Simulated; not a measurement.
Computed results, one entry a study.

**Dy (P6_3/mmc): phonon-mediated transition temperature**

The structure is hexagonal, space group P6_3/mmc (No. 194). The conventional cell has a = 3.612 Å, b = 3.612 Å, c = 5.601 Å, α = 90.00°, β = 90.00°, γ = 120.00°. Nearest to Dy lie 12 Dy at 3.49 to 3.61 Å.

```
Dy
1.0
     3.61187    0.00000    0.00000
    -1.80593    3.12797    0.00000
     0.00000    0.00000    5.60121
Dy
2
Direct
  0.33333 0.66667 0.25000
  0.66667 0.33333 0.75000
```

```yaml
method: DFT PBE, scalar-relativistic, plane waves, norm-conserving pseudopotentials, 4f of the trivalent lanthanide in the core
program: unnamed code
settings_of_one_run: cutoff 625.862 eV, 12×12×6 k-mesh, Methfessel-Paxton occupations, smearing width 0.2 eV, 18×18×12 scattering mesh, 3×3×2 q-mesh
cost: 8 runs, 19 min in all on 4 threads of Arm Neoverse V1, shared host (the runs of this entry)
notes: This run has no spin polarisation, although Dy can carry a moment. The resistivity is not converged: the component that moves most changes by 10 % between the two finest meshes at 300 K. By the run’s own test λ is not converged in the fine mesh: it moves by 3 % between the two finest. The run’s transport test calls it not converged in the mesh; ρ(300 K) moves by 10 % in the component that moves most. μ* is a typed number, phonons are harmonic, and spin fluctuations are left out; at μ* = 0.13 McMillan’s formula turns 1 % in λ into about 2.4 % in Tc.
meshes: q 3×3×2, k 12×12×6, scattering 18×18×12
coupling_constant_lambda: 0.784
log_mean_phonon_energy_omega_log: 7.91 meV
allen_dynes_tc_at_mu_star_0p1: 4.3 K
allen_dynes_tc_at_mu_star_0p13: 3.43 K
anisotropic_eliashberg_tc_at_mu_star_0p1: 4.27 K
anisotropic_eliashberg_tc_at_mu_star_0p13: 3.35 K
```

In the last run (PBE, q 3×3×2, k 12×12×6, scattering 18×18×12), with λ = 0.78 and ħω_log = 7.91 meV, Tc at μ* = 0.13 is 3.3 K by McMillan's formula, 3.4 K by Allen and Dynes's and 3.4 K by the anisotropic Eliashberg equations. Raising μ* from 0.10 to 0.16 lowers the Allen–Dynes value from 4.3 to 2.6 K.

[Logs are printed without paths, hosts, clocks, repeated set-up lines and the standing remarks that a program may print on its own settings, such as how far it seeks lower states.]

[Hosts, paths, dates, database ids (printed as entryN), source tags and the programs' standing remarks are cut or masked in the printed files.]
